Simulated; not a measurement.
## CdO (Monteponite, Fm-3m): vibrational entropy S against temperature, fitted and tested on a withheld row

System: CdO (Monteponite, Fm-3m), 1 Cd and 1 O in the cell. Cell as run: a = 3.342, b = 3.342, c = 3.342 Å, angles 60.0, 60.0, 60.0°, 2 atoms. From the study “Lattice dynamics of CdO (Monteponite, Fm-3m)”.

Method: DFT PBE+D3(BJ), scalar-relativistic, plane waves, PAW. Settings shared by all rows: cutoff 420 eV, 16×16×16 k-mesh, 4×4×4 q-mesh, Methfessel-Paxton occupations, smearing width 0.15 eV. These are harmonic frequencies at zero temperature: anharmonic shifts, linewidths and thermal expansion are left out.

Harmonic thermodynamic functions per atom, from the density of states. Interpolated from a 4×4×4 q mesh.

The table, with one value held back:

| temperature (K) | vibrational entropy S (J/mol-atom/K) |
| --- | --- |
| 0 | 0.00 |
| 50 | 2.61 |
| 100 | 9.00 |
| 200 | 20.56 |
| 300 | 29.20 |
| 400 | 35.81 |
| 500 | 41.11 |
| 600 | ? |
| 700 | 49.26 |
| 800 | 52.53 |
| 900 | 55.42 |
| 1000 | 58.02 |

Q: Fit the rows given and predict the vibrational entropy S at temperature = 600 K.

**Law.** At high temperature the harmonic entropy is S = 3R [ln(T/θ₀) + 1] + b/T², with kθ₀ the geometric mean of ħω, so S − 3R ln T is a straight line in 1/T² (3R = 24.943 J/(mol K), T in K). Only rows from 300 K up are used. In symbols, S − 3R ln T = c0 + c1 (10⁴/T²), with vibrational entropy S in J/mol-atom/K.

**Fit.** Least squares on 7 rows: the means are 0.0388556 for 10⁴/T² and -113.929 for S − 3R ln T; the sums about the means are Sxx = 0.00819644 and Sxy = 0.0981793. So c1 = Sxy/Sxx = 11.9783 and c0 = -113.929 − c1 × 0.0388556 = -114.395.

| temperature (K) | 10⁴/T² | S − 3R ln T | computed | fit | computed − fit |
| --- | --- | --- | --- | --- | --- |
| 300 | 0.11111 | -113.0717 | 29.20 | 29.208 | -0.008 |
| 400 | 0.0625 | -113.6375 | 35.81 | 35.801 | 0.009 |
| 500 | 0.04 | -113.9035 | 41.11 | 41.098 | 0.012 |
| 700 | 0.020408 | -114.1462 | 49.26 | 49.256 | 0.004 |
| 800 | 0.015625 | -114.2069 | 52.53 | 52.529 | 0.001 |
| 900 | 0.012346 | -114.2549 | 55.42 | 55.428 | -0.008 |
| 1000 | 0.01 | -114.2829 | 58.02 | 58.028 | -0.008 |

The intercept is 3R (1 − ln θ₀), so θ₀ = exp(1 − c0/3R) = 267 K, or 185 cm⁻¹.

**Prediction.** At temperature = 600 K, 10⁴/T² = 0.027778, the fit gives S − 3R ln T = -114.0623, so the law predicts 45.499 J/mol-atom/K. The computed value is 45.50 J/mol-atom/K, within one unit of its last digit of the prediction. The row lies between fitted rows, so this is an interpolation.

Run time: 15 min on 4 threads of Arm Neoverse N1, shared host (DFPT phonons, PBE+D3(BJ), CdO, 2 atoms, k-mesh 16×16×16, cutoff 420 eV, q-mesh 4×4×4).

[Hosts, paths, dates, database ids (printed as entryN), source tags and the programs' standing remarks are cut or masked in the printed files.]
